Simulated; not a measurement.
# Sb_Li (site 1) (+4) in a 88-atom cell of Li5SbO5 (C2/m)

One charge state (+4) of a antisite in Li5SbO5 (C2/m), run in a cell of 88 host atoms with 1 Li taken out and 1 Sb put in.

Program: an electronic-structure code. Level of theory: plane-wave PAW DFT, PBEsol; relaxation and single points of a defect supercell at fixed charge in a uniform background. Results are calculated unless marked as measured.

## Step 1: The structure

The cell holds 88 atoms: 39 Li, 9 Sb and 40 O. Its edges and angles: a = 10.478 Å, b = 10.478 Å, c = 11.601 Å, α = 107.4°, β = 107.4°, γ = 45.2°. It derives from Li5SbO5 (space group C2/m). Nearest the centre at fractional (0.656, 0.656, 0.570): Sb81 at 0.00 Å, O73 at 2.00 Å, O66 at 2.05 Å, O44 at 2.05 Å, O87 at 2.07 Å, O85 at 2.22 Å, Li47 at 2.62 Å, Li25 at 2.62 Å. The cell carries charge +4.

The host's dielectric constants go in as inputs: (3.28, 3.42, 3.24) for the electrons alone, principal values (10.17, 11.71, 14.19) with the ions, from a response run on this crystal (DFPT, PBEsol) at that run's own cell.

The cell's shortest repeat is 8.1 Å.

## Step 2: Relaxing the atoms, PBEsol

Random displacements of about 0.05 Å break the site symmetry at the start, so that the relaxation can reach a distorted minimum if there is one. Forces are taken at one point at (¼, ¼, ¼). The cell holds 4 electrons fewer than the neutral one, with a uniform background that keeps it neutral on the whole.

qp4.relax/input.yaml reads:

```yaml
crystal:
  lattice:
    - [9.67252098, -4.02857631, -0.00426999]
    - [9.67252098, 4.02857631, -0.00426999]
    - [-3.76185093, 0.0, 10.97365032]
  atoms:
    - { symbol: Li, position: [0.14416166, 0.14416166, 0.32854629] }
    - { symbol: Li, position: [0.0, 0.0, 0.25] }
    - { symbol: Li, position: [0.34427385, 0.34427385, 0.43001391] }
    - { symbol: Li, position: [0.15572615, 0.15572615, 0.06998609] }
    - { symbol: Li, position: [0.35583834, 0.35583834, 0.17145371] }
    - { symbol: Sb, position: [0.0, 0.0, 0.0] }
    - { symbol: O, position: [0.07251339, 0.07251339, 0.41288109] }
    - { symbol: O, position: [0.25, 0.25, 0.0] }
    - { symbol: O, position: [0.42104472, 0.42104472, 0.34073076] }
    - { symbol: O, position: [0.07895528, 0.07895528, 0.15926924] }
    - { symbol: O, position: [0.42748661, 0.42748661, 0.08711891] }
    - { symbol: Li, position: [0.14416166, 0.14416166, 0.82854629] }
    - { symbol: Li, position: [0.0, 0.0, 0.75] }
    - { symbol: Li, position: [0.34427385, 0.34427385, 0.93001391] }
    - { symbol: Li, position: [0.15572615, 0.15572615, 0.56998609] }
    - { symbol: Li, position: [0.35583834, 0.35583834, 0.67145371] }
    - { symbol: Sb, position: [0.0, 0.0, 0.5] }
    - { symbol: O, position: [0.07251339, 0.07251339, 0.91288109] }
    - { symbol: O, position: [0.25, 0.25, 0.5] }
    - { symbol: O, position: [0.42104472, 0.42104472, 0.84073076] }
    - { symbol: O, position: [0.07895528, 0.07895528, 0.65926924] }
    - { symbol: O, position: [0.42748661, 0.42748661, 0.58711891] }
    - { symbol: Li, position: [0.14416166, 0.64416166, 0.32854629] }
    - { symbol: Li, position: [0.0, 0.5, 0.25] }
    - { symbol: Li, position: [0.34427385, 0.84427385, 0.43001391] }
    - { symbol: Li, position: [0.15572615, 0.65572615, 0.06998609] }
    - { symbol: Li, position: [0.35583834, 0.85583834, 0.17145371] }
    - { symbol: Sb, position: [0.0, 0.5, 0.0] }
    - { symbol: O, position: [0.07251339, 0.57251339, 0.41288109] }
    - { symbol: O, position: [0.25, 0.75, 0.0] }
    - { symbol: O, position: [0.42104472, 0.92104472, 0.34073076] }
    - { symbol: O, position: [0.07895528, 0.57895528, 0.15926924] }
    - { symbol: O, position: [0.42748661, 0.92748661, 0.08711891] }
    - { symbol: Li, position: [0.14416166, 0.64416166, 0.82854629] }
    - { symbol: Li, position: [0.0, 0.5, 0.75] }
    - { symbol: Li, position: [0.34427385, 0.84427385, 0.93001391] }
    - { symbol: Li, position: [0.15572615, 0.65572615, 0.56998609] }
    - { symbol: Li, position: [0.35583834, 0.85583834, 0.67145371] }
    - { symbol: Sb, position: [0.0, 0.5, 0.5] }
    - { symbol: O, position: [0.07251339, 0.57251339, 0.91288109] }
    - { symbol: O, position: [0.25, 0.75, 0.5] }
    - { symbol: O, position: [0.42104472, 0.92104472, 0.84073076] }
    - { symbol: O, position: [0.07895528, 0.57895528, 0.65926924] }
    - { symbol: O, position: [0.42748661, 0.92748661, 0.58711891] }
    - { symbol: Li, position: [0.64416166, 0.14416166, 0.32854629] }
    - { symbol: Li, position: [0.5, 0.0, 0.25] }
    - { symbol: Li, position: [0.84427385, 0.34427385, 0.43001391] }
    - { symbol: Li, position: [0.65572615, 0.15572615, 0.06998609] }
    - { symbol: Li, position: [0.85583834, 0.35583834, 0.17145371] }
    - { symbol: Sb, position: [0.5, 0.0, 0.0] }
    - { symbol: O, position: [0.57251339, 0.07251339, 0.41288109] }
    - { symbol: O, position: [0.75, 0.25, 0.0] }
    - { symbol: O, position: [0.92104472, 0.42104472, 0.34073076] }
    - { symbol: O, position: [0.57895528, 0.07895528, 0.15926924] }
    - { symbol: O, position: [0.92748661, 0.42748661, 0.08711891] }
    - { symbol: Li, position: [0.64416166, 0.14416166, 0.82854629] }
    - { symbol: Li, position: [0.5, 0.0, 0.75] }
    - { symbol: Li, position: [0.84427385, 0.34427385, 0.93001391] }
    - { symbol: Li, position: [0.65572615, 0.15572615, 0.56998609] }
    - { symbol: Li, position: [0.85583834, 0.35583834, 0.67145371] }
    - { symbol: Sb, position: [0.5, 0.0, 0.5] }
    - { symbol: O, position: [0.57251339, 0.07251339, 0.91288109] }
    - { symbol: O, position: [0.75, 0.25, 0.5] }
    - { symbol: O, position: [0.92104472, 0.42104472, 0.84073076] }
    - { symbol: O, position: [0.57895528, 0.07895528, 0.65926924] }
    - { symbol: O, position: [0.92748661, 0.42748661, 0.58711891] }
    - { symbol: Li, position: [0.64416166, 0.64416166, 0.32854629] }
    - { symbol: Li, position: [0.5, 0.5, 0.25] }
    - { symbol: Li, position: [0.84427385, 0.84427385, 0.43001391] }
    - { symbol: Li, position: [0.65572615, 0.65572615, 0.06998609] }
    - { symbol: Li, position: [0.85583834, 0.85583834, 0.17145371] }
    - { symbol: Sb, position: [0.5, 0.5, 0.0] }
    - { symbol: O, position: [0.57251339, 0.57251339, 0.41288109] }
    - { symbol: O, position: [0.75, 0.75, 0.0] }
    - { symbol: O, position: [0.92104472, 0.92104472, 0.34073076] }
    - { symbol: O, position: [0.57895528, 0.57895528, 0.15926924] }
    - { symbol: O, position: [0.92748661, 0.92748661, 0.08711891] }
    - { symbol: Li, position: [0.64416166, 0.64416166, 0.82854629] }
    - { symbol: Li, position: [0.5, 0.5, 0.75] }
    - { symbol: Li, position: [0.84427385, 0.84427385, 0.93001391] }
    - { symbol: Sb, position: [0.65572615, 0.65572615, 0.56998609] }
    - { symbol: Li, position: [0.85583834, 0.85583834, 0.67145371] }
    - { symbol: Sb, position: [0.5, 0.5, 0.5] }
    - { symbol: O, position: [0.57251339, 0.57251339, 0.91288109] }
    - { symbol: O, position: [0.75, 0.75, 0.5] }
    - { symbol: O, position: [0.92104472, 0.92104472, 0.84073076] }
    - { symbol: O, position: [0.57895528, 0.57895528, 0.65926924] }
    - { symbol: O, position: [0.92748661, 0.92748661, 0.58711891] }
  host:
    repeats: [2, 2, 2]
    atoms:
      - { symbol: Li, position: [0.28832333, 0.28832333, 0.65709259] }
      - { symbol: Li, position: [0.0, 0.0, 0.5] }
      # ... 9 more atoms of the perfect host
total_charge: 4
basis:
  ecutwfc: 420
  xc_grid: 2
hamiltonian:
  xc: pbesol
kpoints:
  mp_grid: { grid: [1, 1, 1], shift: [0.25, 0.25, 0.25] }
scf:
  occupations: { method: fixed }
  max_iter: 80
output:
  forces: true
  charged_corrections:
    epsilon: [3.28, 3.42, 3.24]
    static_epsilon: [[14.06, 0.0, 0.71], [0.0, 11.71, 0.0], [0.71, 0.0, 10.3]]
    defect_position: [0.655726, 0.655726, 0.569986]
relax:
  f_tol: 0.02
  max_steps: 80
  random_displacement: { amplitude: 0.05, seed: 3040 }
checkpoint:
  write: "../qp4.relax.run"
  compress: false
  write_wavefunctions: true
  write_every: 100000
```

Command:

```bash
$ dft run input.yaml --threads 4 --pin off --max-ram 7536MiB --backend cpu --events-out ev --progress --plain --runs-dir out
```

Numbers of over 12 decimals in the logs are rounded to 6 here.

Log:

```text
[... repeated set-up lines and file paths are left out, and long positions are rounded to six places ...]
Engine: dft, aarch64-unknown-linux-gnu
Pseudopotentials: kind: paw
Pseudopotential: Li, paw, valence charge 3, recommended cutoff 420 eV (normal), Li.paw
Pseudopotential: Sb, paw, valence charge 15, recommended cutoff 420 eV (normal), Sb.paw
Pseudopotential: O, paw, valence charge 6, recommended cutoff 420 eV (normal), O.paw
Functional definition: PBEsol
  exchange = pbesol_x
  correlation = pbesol_c
Crystal: 88 atoms, lattice volume = 855.080 Å³
Basis set: ecut = 420 eV, 16739 PW (Γ), exchange–correlation on 144×144×160 points (8 copies of the dense FFT grid, shifted against one another)
Bands: 332, of which v1, the nominal top of the filled ones, is band 244 counted from 1 (243 counted from 0)
Symmetry: 1 space group operations
k-points: 1
Non-local potential: Li, projectors of the file, l = 0: 3, l = 1: 2, l = 2: 1
Non-local potential: Sb, projectors of the file, l = 0: 2, l = 1: 2, l = 2: 2, l = 3: 2
Non-local potential: O, projectors of the file, l = 0: 2, l = 1: 2, l = 2: 1
PAW form: soft (Blöchl's): semilocal exchange-correlation on the pseudo side does not see the compensation charge
PAW frozen core: Sb, regenerated for the run's functional, and the local potential with it (the file was generated under x = pbe(κ = 0.804, μ = 0.219515), c = pbe(β = 0.066725))
PAW frozen core: O, regenerated for the run's functional, and the local potential with it (the file was generated under x = pbe(κ = 0.804, μ = 0.219515), c = pbe(β = 0.066725))
PAW one-centre angular grid: Li, 110 points (default); XC on 64 Gauss nodes
PAW one-centre angular grid: Sb, 590 points (default); XC on 64 Gauss nodes
PAW one-centre angular grid: O, 110 points (default); XC on 64 Gauss nodes
Initial density: superposition of atomic densities (neutral atoms scaled as one to the charged cell's electrons: chi_scale 0, normalization atom), corrected by the library's trained network
Initial wavefunctions: pseudopotential atomic-orbital guess
Functional: x = pbesol(κ = 0.804, μ = 0.123457), c = pbesol(β = 0.046)
SCF iter   1: F=—  HF=-88110.402672 eV  |F-HF|=—  |Δ(HF+E_count)|=         —  Δρ=2.18e-2  dr2=9.66e0  ethr=1.77e-3  ⟨swp⟩=4.0  Hψ=1113  notcnv=0  defer=86
preconditioner: auto → Resta (q_TF=auto, 2.485 Å⁻¹)  ε∞=3.2  [insulator: Δε(μ)=0.645 eV  Ē_g=15.241 eV  n_scr=214 (ndim 8)  ℏωp=22.7 eV  f_vac=0.081  ε∞_Penn≈3.2]
SCF iter   2: F=—  HF=-88110.141305 eV  |F-HF|=—  |Δ(HF+E_count)|=   2.61e-1  Δρ=2.67e-2  dr2=1.07e1  ethr=1.77e-3  ⟨swp⟩=3.0  Hψ=505  notcnv=0  defer=85
SCF iter   3: F=—  HF=-88109.075224 eV  |F-HF|=—  |Δ(HF+E_count)|=    1.07e0  Δρ=2.18e-2  dr2=6.66e0  ethr=1.77e-3  ⟨swp⟩=2.0  Hψ=342  notcnv=0  defer=85
SCF iter   4: F=—  HF=-88108.886717 eV  |F-HF|=—  |Δ(HF+E_count)|=   1.89e-1  Δρ=1.52e-2  dr2=4.79e0  ethr=1.37e-3  ⟨swp⟩=1.0  Hψ=340  notcnv=0  defer=84
SCF iter   5: F=—  HF=-88108.703082 eV  |F-HF|=—  |Δ(HF+E_count)|=   1.84e-1  Δρ=2.12e-2  dr2=7.03e0  ethr=9.82e-4  ⟨swp⟩=2.0  Hψ=249  notcnv=0  defer=85
SCF iter   6: F=—  HF=-88108.653066 eV  |F-HF|=—  |Δ(HF+E_count)|=   5.00e-2  Δρ=1.86e-2  dr2=5.33e0  ethr=9.82e-4  ⟨swp⟩=2.0  Hψ=341  notcnv=0  defer=84
SCF iter   7: F=—  HF=-88108.636895 eV  |F-HF|=—  |Δ(HF+E_count)|=   1.62e-2  Δρ=1.18e-2  dr2=3.37e0  ethr=9.82e-4  ⟨swp⟩=1.0  Hψ=248  notcnv=0  defer=84
SCF iter   8: F=—  HF=-88108.557694 eV  |F-HF|=—  |Δ(HF+E_count)|=   7.92e-2  Δρ=9.60e-3  dr2=2.18e0  ethr=6.91e-4  ⟨swp⟩=1.0  Hψ=248  notcnv=0  defer=84
SCF iter   9: F=—  HF=-88108.594378 eV  |F-HF|=—  |Δ(HF+E_count)|=   3.67e-2  Δρ=1.61e-2  dr2=3.77e0  ethr=4.46e-4  ⟨swp⟩=1.0  Hψ=340  notcnv=0  defer=84
SCF iter  10: F=—  HF=-88108.538205 eV  |F-HF|=—  |Δ(HF+E_count)|=   5.62e-2  Δρ=1.38e-2  dr2=2.79e0  ethr=4.46e-4  ⟨swp⟩=1.0  Hψ=248  notcnv=0  defer=84
[...]
SCF iter  71: F=—  HF=-88108.483589 eV  |F-HF|=—  |Δ(HF+E_count)|=   1.90e-4  Δρ=7.07e-3  dr2=6.33e-1  ethr=9.16e-6  ⟨swp⟩=1.0  Hψ=340  notcnv=0  defer=80
SCF iter  72: F=—  HF=-88108.488178 eV  |F-HF|=—  |Δ(HF+E_count)|=   4.59e-3  Δρ=1.39e-2  dr2=3.39e0  ethr=9.16e-6  ⟨swp⟩=1.0  Hψ=248  notcnv=0  defer=80  recentre
SCF iter  73: F=—  HF=-88108.486547 eV  |F-HF|=—  |Δ(HF+E_count)|=   1.63e-3  Δρ=9.99e-3  dr2=2.09e0  ethr=9.16e-6  ⟨swp⟩=1.0  Hψ=248  notcnv=0  defer=80
SCF iter  74: F=—  HF=-88108.482492 eV  |F-HF|=—  |Δ(HF+E_count)|=   4.06e-3  Δρ=4.76e-3  dr2=5.09e-1  ethr=9.16e-6  ⟨swp⟩=1.0  Hψ=248  notcnv=0  defer=80
SCF iter  75: F=—  HF=-88108.482020 eV  |F-HF|=—  |Δ(HF+E_count)|=   4.72e-4  Δρ=3.07e-3  dr2=1.11e-1  ethr=9.16e-6  ⟨swp⟩=1.0  Hψ=248  notcnv=0  defer=80
SCF iter  76: F=—  HF=-88108.482757 eV  |F-HF|=—  |Δ(HF+E_count)|=   7.37e-4  Δρ=4.91e-3  dr2=5.23e-1  ethr=9.16e-6  ⟨swp⟩=1.0  Hψ=248  notcnv=0  defer=80  recentre
SCF iter  77: F=—  HF=-88108.482784 eV  |F-HF|=—  |Δ(HF+E_count)|=   2.71e-5  Δρ=3.15e-3  dr2=1.00e-1  ethr=9.16e-6  ⟨swp⟩=1.0  Hψ=248  notcnv=0  defer=80
SCF iter  78: F=—  HF=-88108.481918 eV  |F-HF|=—  |Δ(HF+E_count)|=   8.67e-4  Δρ=3.34e-3  dr2=1.42e-1  ethr=9.16e-6  ⟨swp⟩=1.0  Hψ=584  notcnv=0
SCF iter  79: F=—  HF=-88108.481257 eV  |F-HF|=—  |Δ(HF+E_count)|=   6.61e-4  Δρ=2.78e-3  dr2=1.05e-1  ethr=9.16e-6  ⟨swp⟩=1.0  Hψ=584  notcnv=0
SCF iter  80: F=—  HF=-88108.485520 eV  |F-HF|=—  |Δ(HF+E_count)|=   4.26e-3  Δρ=1.10e-2  dr2=2.37e0  ethr=9.16e-6  ⟨swp⟩=1.0  Hψ=584  notcnv=0  recentre
Error: did not converge after 80 iterations: dr2 = 2.37e0 (threshold 1.00e-5), under the density mixer `msr1`, which `scf.mixing.algorithm: auto` chose by the deck's other keys (type `scf.mixing.algorithm: msr1` to keep it); [...]
```

Run time: 69 s. Hardware: 4 threads of Arm Neoverse V1, shared host; peak memory 1.6 GiB.

Residual by cycle:

cycle, log10 residual and a bar from the least value:
```
        1        1.0 ##############################
        8        0.3 #####################
       15        0.7 ##########################
       23       -0.4 ##########
       30       -0.4 ###########
       37        0.4 ######################
       44       -0.5 #########
       51        0.4 ######################
       58       -1.1 
       66       -0.4 ##########
       73        0.3 #####################
       80        0.4 #####################
```

No converged result was reached; the numbers in the log don't describe the system.

After 80 cycles the residual stands at 2.4, against 2.1 at cycle 41 and a least value of 0.045. The cap of 80 cycles in the input ended the loop.

The program's message: “Error: did not converge after 80 iterations: dr2 = 2.37e0 (threshold 1.00e-5), under the density mixer `msr1`, which `scf.mixing.algorithm: auto` chose by the deck's other keys (type `scf.mixing.algor …”

(Part 1 of 3 ends here.)

[Logs are printed without paths, hosts, clocks, repeated set-up lines and the standing remarks that a program may print on its own settings, such as how far it seeks lower states.]

[Hosts, paths, dates, database ids (printed as entryN), source tags and the programs' standing remarks are cut or masked in the printed files.]

[A defect's name tells the site on which it was built; relaxed atoms can leave that site.]

[For some hosts the program warned that the k-mesh of the response run may be too coarse for force constants and the static dielectric constant; such warnings are not shown here.]
